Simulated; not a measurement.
**H_S in MgS (F-43m): charge-transition levels and formation energies**

Aim: at which Fermi levels does H_S in MgS (F-43m) change its charge? The model is a cell of 54 host atoms with 1 S taken out and 1 H put in.

Program: an electronic-structure code. Level of theory: place-levels on r2SCAN runs: charge-transition levels and formation energies with image-charge correction and potential alignment at the atomic sites; PAW set soft_1. Results are calculated unless marked as measured.

Most raw output is cut from this account.

## (1) Set-up

The cell holds 54 atoms: 27 Mg, 26 S and 1 H. Its edges and angles: a = 12.014 Å, b = 12.014 Å, c = 12.014 Å, α = 60.0°, β = 60.0°, γ = 60.0°. It derives from MgS (space group F-43m). Nearest the centre at fractional (0.417, 0.417, 0.417): H28 at 0.00 Å, Mg29 at 2.45 Å, Mg45 at 2.45 Å, Mg33 at 2.45 Å, Mg27 at 2.45 Å, S16 at 4.00 Å, S24 at 4.00 Å, S12 at 4.00 Å.

Coordinates:

```xyz
54
Lattice="0.0000 8.4952 8.4952 8.4952 0.0000 8.4952 8.4952 8.4952 0.0000" Properties=species:S:1:pos:R:3 pbc="T T T"
Mg    0.0000    0.0000    0.0000
S     1.4159    1.4159    1.4159
Mg    2.8317    2.8317    0.0000
S     4.2476    4.2476    1.4159
Mg    5.6634    5.6634    0.0000
S     7.0793    7.0793    1.4159
Mg    2.8317    0.0000    2.8317
S     4.2476    1.4159    4.2476
Mg    5.6634    2.8317    2.8317
S     7.0793    4.2476    4.2476
Mg    8.4952    5.6634    2.8317
S     9.9110    7.0793    4.2476
Mg    5.6634    0.0000    5.6634
S     7.0793    1.4159    7.0793
Mg    8.4952    2.8317    5.6634
S     9.9110    4.2476    7.0793
Mg   11.3269    5.6634    5.6634
S    12.7427    7.0793    7.0793
Mg    0.0000    2.8317    2.8317
S     1.4159    4.2476    4.2476
Mg    2.8317    5.6634    2.8317
S     4.2476    7.0793    4.2476
Mg    5.6634    8.4952    2.8317
S     7.0793    9.9110    4.2476
Mg    2.8317    2.8317    5.6634
S     4.2476    4.2476    7.0793
Mg    5.6634    5.6634    5.6634
H     7.0793    7.0793    7.0793
Mg    8.4952    8.4952    5.6634
S     9.9110    9.9110    7.0793
Mg    5.6634    2.8317    8.4952
S     7.0793    4.2476    9.9110
Mg    8.4952    5.6634    8.4952
S     9.9110    7.0793    9.9110
Mg   11.3269    8.4952    8.4952
S    12.7427    9.9110    9.9110
Mg    0.0000    5.6634    5.6634
S     1.4159    7.0793    7.0793
Mg    2.8317    8.4952    5.6634
S     4.2476    9.9110    7.0793
Mg    5.6634   11.3269    5.6634
S     7.0793   12.7427    7.0793
Mg    2.8317    5.6634    8.4952
S     4.2476    7.0793    9.9110
Mg    5.6634    8.4952    8.4952
S     7.0793    9.9110    9.9110
Mg    8.4952   11.3269    8.4952
S     9.9110   12.7427    9.9110
Mg    5.6634    5.6634   11.3269
S     7.0793    7.0793   12.7427
Mg    8.4952    8.4952   11.3269
S     9.9110    9.9110   12.7427
Mg   11.3269   11.3269   11.3269
S    12.7427   12.7427   12.7427
```

Screening for the image-charge correction: ε∞ = 4.14, ε0 = 6.73, computed on the host (DFPT, PBEsol, on the r2SCAN cell), and a cell off the functional's own equilibrium shifts the ionic part.

The cell's shortest repeat is 12.0 Å.

## (2) What was run first

Levels follow from differences of total energies between charge states, each relaxed by itself.

Each atom starts 0.05 Å or so off its site in a random direction: a symmetric start keeps its symmetry, and would miss off-centre moves and Jahn–Teller distortions. Forces are taken at one point at (¼, ¼, ¼). The cell holds 1 electron more than the neutral one, with a uniform background that keeps it neutral on the whole.

The sampling was tested on the host first: at the k-points planned (1x1x1 shifted 0.25 0.25 0.25) its energy lies 0.020 eV an atom from the dense-mesh value, under the bound of 0.02 eV set for this test; that bounds the host's error, not the defect's.

One state's input; the others differ in charge, spin, start and seed, and in occupations where the table says so.

qm1.relax/input.yaml reads:

```yaml
crystal:
  lattice:
    - [0.0, 2.83172021, 2.83172021]
    - [2.83172021, 0.0, 2.83172021]
    - [2.83172021, 2.83172021, 0.0]
  atoms:
    - { symbol: Mg, position: [0.0, 0.0, 0.0] }
    - { symbol: S, position: [0.25, 0.25, 0.25] }
  supercell: [3, 3, 3]
  defects: [{ substitution: { at: 27, symbol: H } }]
total_charge: -1
basis:
  ecutwfc: 500
  xc_grid: 2
hamiltonian:
  xc: r2scan
  pseudopotentials: { kind: paw, paw: { folder: soft_1 } }
kpoints:
  mp_grid: { grid: [1, 1, 1], shift: [0.25, 0.25, 0.25] }
scf:
  occupations: { method: fixed }
  max_iter: 60
output:
  forces: true
  charged_corrections: { epsilon: 4.14, static_epsilon: 6.73 }
relax:
  f_tol: 0.02
  max_steps: 80
  random_displacement: { amplitude: 0.05, seed: 2352 }
checkpoint:
  write: "../qm1.relax.run"
  compress: false
  write_wavefunctions: true
  write_every: 100000
```

Launch:

```
$ dft run input.yaml --threads 4 --pin off --max-ram 15073MiB --backend cpu --events-out ev --progress --plain --runs-dir out
```

Defect states can disperse in a cell of this size, so the energy is taken again at a 2×2×2 shifted mesh, on the relaxed structure.

The run of this state that the levels use, under r2SCAN:

qm1.point/input.yaml reads:

```yaml
crystal:
  checkpoint: "../qm1.relax.run"
  host: checkpoint
total_charge: -1
basis:
  ecutwfc: 500
  xc_grid: 2
hamiltonian:
  xc: r2scan
  pseudopotentials: { kind: paw, paw: { folder: soft_1 } }
kpoints:
  mp_grid: { grid: [2, 2, 2], shift: [0.5, 0.5, 0.5] }
scf:
  occupations: { method: fermi_dirac, width: 0.01 }
  max_iter: 60
output:
  forces: true
  eigenvalues: true
  charged_corrections:
    epsilon: 4.14
    static_epsilon: 6.73
    defect_position: [0.416667, 0.416667, 0.416667]
  eigenstates: { localisation: true }
  populations: true
  band_densities: [{ bands: [v1, v1] }, { bands: [c1, c1] }]
  write_density: true
  write_potential: true
  volumetric_format: npy
  elf: true
checkpoint:
  read: "../qm1.relax.run"
  write: "../qm1.point.run"
  compress: false
  write_wavefunctions: false
  write_every: 100000
```

Relaxations under r2SCAN at one point at (¼, ¼, ¼); times on 4 threads of Arm Neoverse V2, shared host:

| charge | moment (μB) | occupations | outcome | steps | largest displacement against the far atoms (Å) | time |
| --- | --- | --- | --- | --- | --- | --- |
| −1 | 0 | fixed | converged | 21 | 2.53 | 7 min |
| 0 | 1 | fixed | converged | 12 | 1.12 | 11 min |
| +1 | 0 | fixed | converged | 4 | 0.05 | 89 s |
| +2 | 1 | fixed | converged | 14 | 0.48 | 17 min |

Single points under r2SCAN at a 2×2×2 shifted mesh; times on 4 threads of Arm Neoverse V2, shared host:

```csv
charge,moment (μB),occupations,outcome,time
−1,0,fermi-dirac,converged,2.2 min
0,1,fermi-dirac,converged,5.6 min
+1,0,fermi-dirac,converged,2.3 min
+2,1,fermi-dirac,converged,5.9 min
```

Distances (Å) from H28 to the nearest atoms after relaxation with r2SCAN:

```csv
charge,moment (μB),1.,2.,3.,4.,5.,6.
−1,0,Mg 1.93,Mg 1.95,Mg 2.39,Mg 2.50,S 2.94,S 2.95
0,1,Mg 1.87,Mg 1.89,Mg 3.22,Mg 3.22,S 3.34,S 3.34
+1,0,Mg 2.49,Mg 2.50,Mg 2.50,Mg 2.50,S 3.97,S 3.97
+2,1,Mg 2.26,Mg 2.26,Mg 2.28,Mg 3.33,S 3.65,S 3.66
```

## (3) place-levels, r2SCAN

A charged cell interacts with its images and the background, and its potential has another zero than the host's. place-levels removes the first by a point-charge model, screened by the static dielectric constant since the ions have relaxed around the charge, and the second by comparing potentials at atoms far from the defect.

The host is a run of the defect-free crystal in the same cutoffs, grids and k-points, so that basis and sampling errors cancel in part in the differences. The host is run in a cell of 2 atoms on a matching mesh. Its band edges are searched through the zone by a band path, so the gap is smaller than, or equal to, that on the mesh. Chemical potentials are energies per atom of S (S12 rings, Pnnm, not the stable S8 form) and H (H2 molecule), run with the same functional and cutoff.

levels.point.yaml reads:

```yaml
host:
  run: host.point.run
states: [qm1.point.run, q0_M1.point.run, qp1.point.run, qp2_M1.point.run]
geometry_from:
  qm1.point.run: qm1.relax.run
  q0_M1.point.run: q0_M1.relax.run
  qp1.point.run: qp1.relax.run
  qp2_M1.point.run: qp2_M1.relax.run
  host.point.run: host.relax.run
chemical_potentials:
  S:
    energy: -905.804739
    dataset: "<sha256 of the dataset>"
  H:
    energy: -15.945394
    dataset: "<sha256 of the dataset>"
epsilon: 4.14
static_epsilon: 6.73
vertical:
  - { from: qm1.point.run, to: qm1.point_neutral.run }
  - { from: qp1.point.run, to: qp1.point_neutral.run }
  - { from: qp2_M1.point.run, to: qp2_M1.point_neutral.run }
```

Launch:

```
$ dft place-levels levels.point.yaml -- --threads 4 --pin off --max-ram 15073MiB
```

It took 0.35 s on 4 threads of Arm Neoverse V2, shared host.

Under r2SCAN the gap is 4.14 eV, (+2/+1) 0.00 (with band filling), (+1/0) 3.16, (0/−1) 3.19 eV.

Levels between the charges placed, in eV above the valence top:

```csv
,gap (eV),(+2/+1),(+1/0),(0/−1)
r2SCAN,4.14,0.00,3.16,3.19
```

Corrections by state:

```csv
charge,moment (μB),image terms and alignment (eV),band filling (eV),ε used,"over the lowest of its charge, as the program ranks them, band filling apart (eV)"
+2,1.0,0.566,-0.546,6.73,0.000
+1,0.0,0.127,-,6.73,0.000
0,1.0,0.000,-,-,0.000
−1,0.0,0.389,-,6.73,0.000
```

The charged structures listed were also run neutral, and place-levels reads from each pair, by the potential or the spins, how wide the charge is by which they differ; that can be the carrier of either run.

```
charge  rms radius (Å)  spread where it is widest against the cell (Å)  wide from (Å)  reading
    +2             4.6                                            2.78           1.70     wide
    +1             3.2                                            1.87           1.70     wide
    −1             1.3                                            0.75           1.70   narrow
```

The neutral runs of these pairs need not share the spin of the lowest neutral state, and very wide values only mean spread over the cell.

From the program's caveats on the states, each cut to its opening words:

- charge +2 (1 μB): it parts from the run at its places by a charge that spreads by about 2.8 Å along one vector (1.7 Å or more is wide), by its potential at epsilon 4.14, taken [...]
- charge +2 (1 μB): a band-filling correction moves a carrier to the host's band edge, which changes its energy by -0.546 eV
- charge +2 (1 μB), 0 (1 μB): flagged: stability check not made
- charge +1: it parts from the run at its places by a charge that spreads by about 1.9 Å along one vector (1.7 Å or more is wide), by its potential at epsilon 4.14, taken [...]
- charge +1: its alignment with the host at atomic sites is doubtful: the mean over the far sites moves by -0.1481 eV from their farther parts to their nearer, more than [...]

The host's formation energy from the elements is -1.647 eV per atom; it sets how far the chemical potentials can move.

Limit set by the element alone; other compounds of these elements are not counted. Chemical potentials from the elements' reference states: Mg 0.00 eV, S -3.29 eV, H 0.00 eV. Formation energies (Mg-rich), with the Fermi level at the valence top and at the conduction bottom (gap 4.14 eV):

| charge | at valence top (eV) | at conduction bottom (eV) | correction included (eV) |
| --- | --- | --- | --- |
| +2 | -1.52 | 6.76 | 0.02 |
| +1 | -1.52 | 2.62 | 0.13 |
| 0 | 1.64 | 1.64 | 0.00 |
| −1 | 4.83 | 0.69 | 0.39 |

```
Fermi level (eV)  lowest formation energy (eV)
            0.00                         -1.52
            0.38                         -1.14
            0.75                         -0.77
            1.13                         -0.39
            1.51                         -0.02
            1.88                          0.36
            2.26                          0.74
            2.64                          1.12
            3.01                          1.49
            3.39                          1.44
            3.77                          1.06
            4.14                          0.69
```

Limit set by the element alone; other compounds of these elements are not counted. Chemical potentials from the elements' reference states: S 0.00 eV, Mg -3.29 eV, H 0.00 eV. Formation energy by charge state (S-rich; gap 4.14 eV):

```
charge  at valence top (eV)  at conduction bottom (eV)  correction included (eV)
    +2                 1.77                      10.06                      0.02
    +1                 1.77                       5.92                      0.13
     0                 4.94                       4.94                      0.00
    −1                 8.12                       3.98                      0.39
```

| Fermi level (eV) | lowest formation energy (eV) |
| --- | --- |
| 0.00 | 1.77 |
| 0.38 | 2.15 |
| 0.75 | 2.53 |
| 1.13 | 2.90 |
| 1.51 | 3.28 |
| 1.88 | 3.66 |
| 2.26 | 4.04 |
| 2.64 | 4.41 |
| 3.01 | 4.79 |
| 3.39 | 4.73 |
| 3.77 | 4.36 |
| 4.14 | 3.98 |

## (4) Effect of the sampling

The relaxations' own energies give the levels at their sampling, for comparison.

levels.relax_mesh.yaml reads:

```yaml
host:
  run: host.relax.run
states: [qm1.relax.run, q0_M1.relax.run, qp1.relax.run, qp2_M1.relax.run]
chemical_potentials:
  S:
    energy: -905.804739
    dataset: "<sha256 of the dataset>"
  H:
    energy: -15.945394
    dataset: "<sha256 of the dataset>"
```

Launch:

```
$ dft place-levels levels.relax_mesh.yaml -- --threads 4 --pin off --max-ram 15073MiB
```

Elapsed: 0.1 s, on 4 threads.

Levels between neighbouring charges, in eV above the valence top:

|  | gap (eV) | (+2/+1) | (+1/0) | (0/−1) |
| --- | --- | --- | --- | --- |
| one point at (¼, ¼, ¼) | 4.13 | 0.00 | 3.16 | 3.07 |
| a 2×2×2 shifted mesh | 4.14 | 0.00 | 3.16 | 3.19 |

Going from one point at (¼, ¼, ¼) to a 2×2×2 shifted mesh moves the levels that carry no band-filling term by up to 0.12 eV and formation energies against the elements by up to 0.28 eV; band-filling terms, which differ between samplings, are in these energies.

## (5) Placing the levels, PBEsol

PBEsol on the same structure is run to see how far the result rests on the functional, though not on the errors that semilocal functionals share; the sampling changes too, to one point at (¼, ¼, ¼), so differences hold both changes.

qm1.pbesol/input.yaml reads:

```yaml
crystal:
  checkpoint: "../qm1.relax.run"
  host: checkpoint
total_charge: -1
basis:
  ecutwfc: 420
  xc_grid: 2
hamiltonian:
  xc: pbesol
  pseudopotentials: { kind: paw, paw: { folder: soft_1 }, xc_functional: pbe }
kpoints:
  mp_grid: { grid: [1, 1, 1], shift: [0.25, 0.25, 0.25] }
scf:
  occupations: { method: fermi_dirac, width: 0.01 }
  max_iter: 60
output:
  forces: true
  eigenvalues: true
  charged_corrections:
    epsilon: 4.14
    static_epsilon: 6.73
    defect_position: [0.416667, 0.416667, 0.416667]
  eigenstates: { localisation: true }
  populations: true
  band_densities: [{ bands: [v1, v1] }, { bands: [c1, c1] }]
  write_density: true
  write_potential: true
  volumetric_format: npy
checkpoint:
  write: "../qm1.pbesol.run"
  compress: false
  write_wavefunctions: false
  write_every: 100000
```

It took 24 s on 4 threads; peak memory 1.9 GiB; 91 s of CPU time.

levels.pbesol.yaml reads:

```yaml
host:
  run: host.pbesol.run
states: [qm1.pbesol.run, q0_M1.pbesol.run, qp1.pbesol.run, qp2_M1.pbesol.run]
geometry_from:
  qm1.pbesol.run: qm1.relax.run
  q0_M1.pbesol.run: q0_M1.relax.run
  qp1.pbesol.run: qp1.relax.run
  qp2_M1.pbesol.run: qp2_M1.relax.run
  host.pbesol.run: host.relax.run
chemical_potentials:
  S:
    energy: -884.879195
    dataset: "<sha256 of the dataset>"
  H:
    energy: -15.609228
    dataset: "<sha256 of the dataset>"
```

Launch:

```
$ dft place-levels levels.pbesol.yaml -- --threads 4 --pin off --max-ram 15073MiB
```

The job ended after 0.2 s (4 threads).

Under PBEsol the gap is 3.28 eV, (+2/+1) 0.00 (with band filling), (+1/0) 2.84, (0/−1) 2.55 eV; the steps are inverted, so the lowest state changes at (+1/−1) 2.69 eV.

## (6) Cost and result

Levels between neighbouring charges, in eV above each run's own valence top:

```
                                        gap (eV)  (+2/+1)  (+1/0)  (0/−1)  CPU time a state at this stage (restarts are quicker than cold starts)
            r2SCAN, 2×2×2 shifted mesh      4.14     0.00    3.16    3.19                                                                  15 min
PBEsol on r2SCAN structures, (¼, ¼, ¼)      3.28     0.00    2.84    2.55                                                                 2.4 min
```

## (7) What came out

```
gap of the host                                                          : 4.14 eV (r2SCAN)
level (plus 2/plus 1)                                                    : 0.00 eV above the valence top (-0.55 eV above the valence top without the band-filling term)
level (plus 1/0)                                                         : 3.16 eV above the valence top
level (0/minus 1)                                                        : 3.19 eV above the valence top
lowest of the charges placed, just above the valence top (0.02 eV)       : +1
lowest of the charges placed, just below the conduction bottom (0.02 eV) : −1
lowest formation energy at mid-gap of the charges run, Mg-rich           : 0.55 eV
lowest formation energy at mid-gap of the charges run, S-rich            : 3.85 eV
```

Of the charges placed (−1, 0, +1 and +2), the lowest changes at 3.16 eV (+1/0) and 3.19 eV (0/−1) above the valence top, in a gap of 4.14 eV. Charges below −1 were not placed, so these runs say nothing of levels that involve them. States placed: +2 at 1 μB; +1 at 0 μB; 0 at 1 μB; −1 at 0 μB. Other spin states or structures, where not listed, weren't placed. The program finds carriers beyond a band edge of the host and adds a band-filling term at charge +2 (-0.55 eV); steps to such a charge show no bound level, and a defect level inside a band would be read the same way. At charge −1 and 0 the atom put in ends up to 2.5 Å from its starting place, so the name tells the start alone and the levels can join different sites. H is taken at its element; compounds, which aren't counted here, bound the chemical potentials and would shift these formation energies. Going from one point at (¼, ¼, ¼) to a 2×2×2 shifted mesh moves the levels that carry no band-filling term by up to 0.12 eV and formation energies against the elements by up to 0.28 eV; band-filling terms, which differ between samplings, are in these energies. The program doubts the alignment of potentials for at least one state, a sign that the cell is small. Keep in mind: r2SCAN makes the gap too small and tends to spread out bound carriers.

[Logs are printed without paths, hosts, clocks, repeated set-up lines and the standing remarks that a program may print on its own settings, such as how far it seeks lower states.]

[Hosts, paths, dates, database ids (printed as entryN), source tags and the programs' standing remarks are cut or masked in the printed files.]

[Where a table of states has a column of steps, it counts the stored structures, which are thinned; the runs took as many ionic steps or more.]

[A defect's name tells the site on which it was built; relaxed atoms can leave that site.]

[For some hosts the program warned that the k-mesh of the response run may be too coarse for force constants and the static dielectric constant; such warnings are not shown here.]
